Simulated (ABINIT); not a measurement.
## A GW chain in ABINIT: AlPO4 (I-4)

Wanted: ground state, empty states, screening and self-energy for AlPO4 (I-4).

Main program and level: ABINIT 10.8.3; LDA and many-body steps on it, plane waves.

### Step 1. The structure

Symmetry: I-4, No. 82, tetragonal system. The conventional cell has a = 5.021 Å, b = 5.021 Å, c = 7.378 Å, α = 90.00°, β = 90.00°, γ = 90.00°. Al has 4 O at 1.73 Å nearest. P has 4 O at 1.52 Å nearest. Nearest to O lie 1 P at 1.52 Å and 1 Al at 1.73 Å. Farther neighbours and most contacts between anions are not listed.

The cell and positions are those that the Materials Project relaxed with its own functionals (PBE, PBE+U or r2SCAN), kept fixed.

### Step 2. Ground state

This step: ABINIT 10.8.3; DFT, LDA, plane waves, norm-conserving pseudopotentials.

The ground-state density comes first.

run.abi

```
acell 3*1.0 Angstrom
rprim 
  -2.510356154100 2.510356154100 3.689080783300
  2.510356154100 -2.510356154100 3.689080783300
  2.510356154100 2.510356154100 -3.689080783300
ntypat 3
znucl 13 15 8
natom 6
typat 1 2 3 3 3 3
xred 
  0.000000000000 0.000000000000 0.000000000000
  0.750000000000 0.250000000000 0.500000000000
  0.961978630000 0.598111740000 0.824924340000
  0.862945710000 0.038021370000 0.636133110000
  0.773187400000 0.137054290000 0.175075660000
  0.401888260000 0.226812600000 0.363866890000
pp_dirpath "pseudos"
pseudos "Al.upf, P.upf, O.upf"
ecut 36
ngkpt 6 6 6
nshiftk 1
shiftk 0 0 0
kptopt 1
chksymbreak 0
nband 23
occopt 1
tolvrs 1e-10
nstep 60
prtwf 0
indata_prefix "in"
outdata_prefix "out"
tmpdata_prefix "tmp"
```

The run is started by

```console
$ OMP_NUM_THREADS=1 mpirun -n 8 abinit run.abi > log
```

Numbers of over 12 decimals in the logs are rounded to 6 here.

Log:

```text
.Version 10.8.3 of ABINIT. v10.8.2 released Aug 2026.

 Symmetries : space group I-4 (# 82); Bravais tI (body-center tetrag.)
================================================================================
 Values of the parameters that define the memory need of the present run
     intxc =       0    ionmov =       0      iscf =       7    lmnmax =       6
     lnmax =       6     mgfft =      54  mpssoang =       3    mqgrid =    3001
     natom =       6  nloc_mem =       1    nspden =       1   nspinor =       1
    nsppol =       1      nsym =       4    n1xccc =    2501    ntypat =       3
    occopt =       1   xclevel =       1
-    mband =          23        mffmem =           1         mkmem =           5
       mpw =        6496          nfft =      157464          nkpt =          36
================================================================================
  Rough estimation (10% accuracy) of disk space for files :
================================================================================

--------------------------------------------------------------------------------
------------- Echo of variables that govern the present computation ------------
--------------------------------------------------------------------------------
 -outvars: echo values of preprocessed input variables --------
            acell      1.8897261259E+00  1.8897261259E+00  1.8897261259E+00 Bohr

      chksymbreak           0
             ecut      3.60000000E+01 Hartree
-          fftalg         312

              ixc       -1012
              kpt      0.00000000E+00  0.00000000E+00  0.00000000E+00
                       1.66666667E-01  0.00000000E+00  0.00000000E+00
                       3.33333333E-01  0.00000000E+00  0.00000000E+00
                       5.00000000E-01  0.00000000E+00  0.00000000E+00
                       1.66666667E-01  1.66666667E-01  0.00000000E+00
                       3.33333333E-01  1.66666667E-01  0.00000000E+00
                       5.00000000E-01  1.66666667E-01  0.00000000E+00
                      -3.33333333E-01  1.66666667E-01  0.00000000E+00
                      -1.66666667E-01  1.66666667E-01  0.00000000E+00
   [... 25 further rows ...]
                      -3.33333333E-01 -3.33333333E-01  3.33333333E-01
                       5.00000000E-01  5.00000000E-01  5.00000000E-01
         kptrlatt        6    0    0      0    6    0      0    0    6
          kptrlen      5.69266273E+01
P           mkmem           5
            natom           6
            nband          23
            ngfft          54      54      54
             nkpt          36
            nstep          60
             nsym           4
           ntypat           3
              occ      2.000000  2.000000  2.000000  2.000000  2.000000  2.000000
                       2.000000  2.000000  2.000000  2.000000  2.000000  2.000000
                       2.000000  2.000000  2.000000  2.000000  0.000000  0.000000
                       0.000000  0.000000  0.000000  0.000000  0.000000
            prtwf           0
            rprim     -2.5103561541E+00  2.5103561541E+00  3.6890807833E+00
[...]
spgroup          82

           tolvrs      1.00000000E-10

             xred      0.0000000000E+00  0.0000000000E+00  0.0000000000E+00
[...]
znucl       13.00000   15.00000    8.00000

================================================================================

 chkinp: Checking input parameters for consistency.

================================================================================
== DATASET  1 ==================================================================
-   mpi_nproc: 8, omp_nthreads: 1 (-1 if OMP is not activated)

--- !DatasetInfo
iteration_state: {dtset: 1, }
dimensions: {natom: 6, nkpt: 36, mband: 23, nsppol: 1, nspinor: 1, nspden: 1, mpw: 6496, }
cutoff_energies: {ecut:  36.0, pawecutdg:  -1.0, }
electrons: {nelect:   3.20000000E+01, charge:   0.00000000E+00, occopt:   1.00000000E+00, tsmear:   1.00000000E-02, }

 Real(R)+Recip(G) space primitive vectors, cartesian coordinates (Bohr,Bohr^-1):
 R(1)= -4.7438856  4.7438856  6.9713523  G(1)=  0.0000000  0.1053988  0.0717221
 R(2)=  4.7438856 -4.7438856  6.9713523  G(2)=  0.1053988  0.0000000  0.0717221
 R(3)=  4.7438856  4.7438856 -6.9713523  G(3)=  0.1053988  0.1053988  0.0000000
 Unit cell volume ucvol=  6.2754582E+02 bohr^3
 Angles (23,13,12)=  1.21277272E+02  1.21277272E+02  8.78015798E+01 degrees

 getcut: wavevector=  0.0000  0.0000  0.0000  ngfft=  54  54  54
         ecut(hartree)=     36.000   => boxcut(ratio)=   2.06643

--- Pseudopotential description ------------------------------------------------
- Al Generated using ONCVPSP code by D. R. Hamann
- 13.00000   3.00000  180309                  znucl, zion, pspdat
12 -1012 2 -1 1854                            pspcod,pspxc,lmax,lloc,mmax
     nproj     2     2     2
  pspatm : epsatm=    0.57439143
         --- l  ekb(1:nproj) -->
[...]
pspatm: atomic psp has been read  and splines computed

- P Generated using ONCVPSP code by D. R. Hamann
- 15.00000   5.00000  180309                  znucl, zion, pspdat
12 -1012 2 -1 1298                            pspcod,pspxc,lmax,lloc,mmax
     nproj     2     2     2
  pspatm : epsatm=    7.03163270
[...]
ETOT  7  -75.625115351813    -1.179E-07 9.110E-04 1.059E-04
 ETOT  8  -75.625115360427    -8.614E-09 9.992E-04 7.113E-06
 ETOT  9  -75.625115360874    -4.464E-10 4.794E-04 1.961E-07
 ETOT 10  -75.625115360897    -2.329E-11 4.754E-04 2.001E-08
 ETOT 11  -75.625115360896     9.805E-13 2.502E-04 3.881E-09
 ETOT 12  -75.625115360899    -2.657E-12 1.977E-04 2.463E-10
 ETOT 13  -75.625115360897     2.004E-12 1.297E-04 1.106E-11

 At SCF step   13       vres2   =  1.11E-11 < tolvrs=  1.00E-10 =>converged.

 Cartesian components of stress tensor (hartree/bohr^3)
  sigma(1 1)=  9.25491184E-05  sigma(3 2)=  0.00000000E+00
  sigma(2 2)=  9.25491184E-05  sigma(3 1)=  0.00000000E+00
  sigma(3 3)=  9.17716512E-05  sigma(2 1)=  0.00000000E+00

--- !ResultsGS
iteration_state: {dtset: 1, }
comment   : Summary of ground state results
lattice_vectors:
- [ -4.7438856,   4.7438856,   6.9713523, ]
- [  4.7438856,  -4.7438856,   6.9713523, ]
- [  4.7438856,   4.7438856,  -6.9713523, ]
lattice_lengths: [   9.67516,    9.67516,    9.67516, ]
lattice_angles: [121.277, 121.277,  87.802, ] # degrees, (23, 13, 12)
lattice_volume:   6.2754582E+02
convergence: {deltae:  2.004E-12, res2:  1.106E-11, residm:  1.297E-04, diffor: null, }
etotal    :  -7.56251154E+01
entropy   :   0.00000000E+00
fermie    :  -4.68312555E-02
cartesian_stress_tensor: # hartree/bohr^3
- [  9.25491184E-05,   0.00000000E+00,   0.00000000E+00, ]
- [  0.00000000E+00,   9.25491184E-05,   0.00000000E+00, ]
- [  0.00000000E+00,   0.00000000E+00,   9.17716512E-05, ]
pressure_GPa:  -2.7153E+00
xred      :
- [  0.0000E+00,   0.0000E+00,   0.0000E+00, Al]
- [  7.5000E-01,   2.5000E-01,   5.0000E-01,  P]
- [  9.6198E-01,   5.9811E-01,   8.2492E-01,  O]
- [  8.6295E-01,   3.8021E-02,   6.3613E-01,  O]
- [  7.7319E-01,   1.3705E-01,   1.7508E-01,  O]
- [  4.0189E-01,   2.2681E-01,   3.6387E-01,  O]
cartesian_forces: # hartree/bohr
- [ -7.22801444E-20,  -7.22801448E-20,  -7.22801445E-20, ]
- [ -7.22801448E-20,  -7.22801448E-20,  -7.22801458E-20, ]
- [  1.96121563E-03,  -2.21387785E-03,   1.28334211E-03, ]
- [  2.21387785E-03,   1.96121563E-03,  -1.28334211E-03, ]
- [ -1.96121563E-03,   2.21387785E-03,   1.28334211E-03, ]
- [ -2.21387785E-03,  -1.96121563E-03,  -1.28334211E-03, ]
force_length_stats: {min:   1.25192883E-19, max:   3.22406402E-03, mean:   2.14937601E-03, }

 Integrated electronic density in atomic spheres:
 ------------------------------------------------
 Atom  Sphere_radius  Integrated_density
[...]
================================================================================

 ----iterations are completed or convergence reached----

 Mean square residual over all n,k,spin=   56.756E-08; max=  12.973E-05
 reduced coordinates (array xred) for    6 atoms
[...]
0.750000000000      0.250000000000      0.500000000000
       0.961978630000      0.598111740000      0.824924340000
       0.862945710000      0.038021370000      0.636133110000
       0.773187400000      0.137054290000      0.175075660000
       0.401888260000      0.226812600000      0.363866890000
 rms dE/dt=  1.3587E-02; max dE/dt=  1.0860E-02; dE/dt below (all hartree)
    1       0.000000000000     -0.000000000000      0.000000000000
    2       0.000000000000      0.000000000000     -0.000000000000
    3       0.010859535851     -0.028752795827      0.010145230663
    4       0.010145230663      0.007748029313     -0.028752795827
    5      -0.028752795827      0.010859535851      0.007748029313
    6       0.007748029313      0.010145230663      0.010859535851

 cartesian coordinates (angstrom) at end:
    1      0.000000     0.000000     0.000000
    2     -0.000000     2.510356     1.844540
    3      1.157418     2.984289     2.712087
    4     -0.473933     3.667775     0.976994
[...]
cartesian forces (hartree/bohr) at end:
[...]
frms,max,avg= 1.5198384E-03 2.2138778E-03   0.000E+00  0.000E+00  0.000E+00 h/b

 cartesian forces (eV/Angstrom) at end:
[...]
2     -0.000000    -0.000000    -0.000000
    3      0.100850    -0.113842     0.065992
    4      0.113842     0.100850    -0.065992
    5     -0.100850     0.113842     0.065992
    6     -0.113842    -0.100850    -0.065992
 frms,max,avg= 7.8153230E-02 1.1384218E-01   0.000E+00  0.000E+00  0.000E+00 e/A
 length scales=  1.889726125908  1.889726125908  1.889726125908 bohr
              =  1.000000000000  1.000000000000  1.000000000000 angstroms
 prteigrs : about to open file out_EIG
 Fermi (or HOMO) energy (hartree) =  -0.04683   Average Vxc (hartree)=  -0.31087
 Eigenvalues (hartree) for nkpt=  36  k points:
 kpt#   1, nband= 23, wtk=  0.00463, kpt=  0.0000  0.0000  0.0000 (reduced coord)
  -0.78131   -0.67658   -0.67658   -0.67439   -0.38125   -0.25715   -0.25715   -0.24856
  -0.14400   -0.13045   -0.11265   -0.11265   -0.11070   -0.06760   -0.04683   -0.04683
   0.16169    0.27090    0.32930    0.32930    0.33425    0.38148    0.38148
 prteigrs : prtvol=0 or 1, do not print more k-points.

--- !EnergyTerms
iteration_state     : {dtset: 1, }
comment             : Components of total free energy in Hartree
kinetic             :  4.92433585021653E+01
hartree             :  3.35434150808002E+01
xc                  : -2.00017339131023E+01
Ewald energy        : -3.66273897850139E+01
psp_core            :  1.66787464931213E+00
local_psp           : -9.34464715503377E+01
non_local_psp       : -1.00041683447206E+01
total_energy        : -7.56251153608969E+01
total_energy_eV     : -2.05786422398224E+03
band_energy         : -9.51394909618837E+00

 Cartesian components of stress tensor (hartree/bohr^3)
  sigma(1 1)=  9.25491184E-05  sigma(3 2)=  0.00000000E+00
  sigma(2 2)=  9.25491184E-05  sigma(3 1)=  0.00000000E+00
  sigma(3 3)=  9.17716512E-05  sigma(2 1)=  0.00000000E+00

-Cartesian components of stress tensor (GPa)         [Pressure= -2.7153E+00 GPa]
- sigma(1 1)=  2.72288907E+00  sigma(3 2)=  0.00000000E+00
- sigma(2 2)=  2.72288907E+00  sigma(3 1)=  0.00000000E+00
- sigma(3 3)=  2.70001520E+00  sigma(2 1)=  0.00000000E+00

== END DATASET(S) ==============================================================
================================================================================

 -outvars: echo values of variables after computation  --------
           etotal     -7.5625115361E+01
            nband          23
             nkpt          36
          spgroup          82
 [... the other variables as echoed above ...]

 Calculation completed.
```

It took 39 s on 8 MPI ranks of Arm Neoverse V2, shared host; peak memory 0.81 GiB.

Numbers from this step:

```yaml
total_energy: -2057.8642 eV
gap: 5.674 eV
k_of_the_valence_top: 0, 0, 0
k_of_the_conduction_bottom: 0, 0, 0
least_direct_gap: 5.674 eV
pressure: -2.715 GPa
```

The gap is direct, at Γ.

The cutoff was set for levels, not for stress, so the pressure can be off by some GPa.

(Continued in part 2 of 3.)

[Paths, hosts, dates, memory and timing lines, banners, echoed tables and standing remarks are left out of the program output.]

[Logs are printed without paths, hosts, clocks, repeated set-up lines and the standing remarks that a program may print on its own settings, such as how far it seeks lower states.]

[Runs of the session that timed out or met a known fault of the program may be left out.]

[Hosts, paths, dates, database ids (printed as entryN), source tags and the programs' standing remarks are cut or masked in the printed files.]

[G0W0 gaps are taken among the corrected bands and points alone; a level outside them can change the order at an edge.]

[Where the unnamed code stands beside ABINIT at settings called matched, ABINIT's density can come from a denser mesh and the files from another edition; pairs whose starting gaps differed by over 0.03 eV were left out, so agreement reads better than it is.]
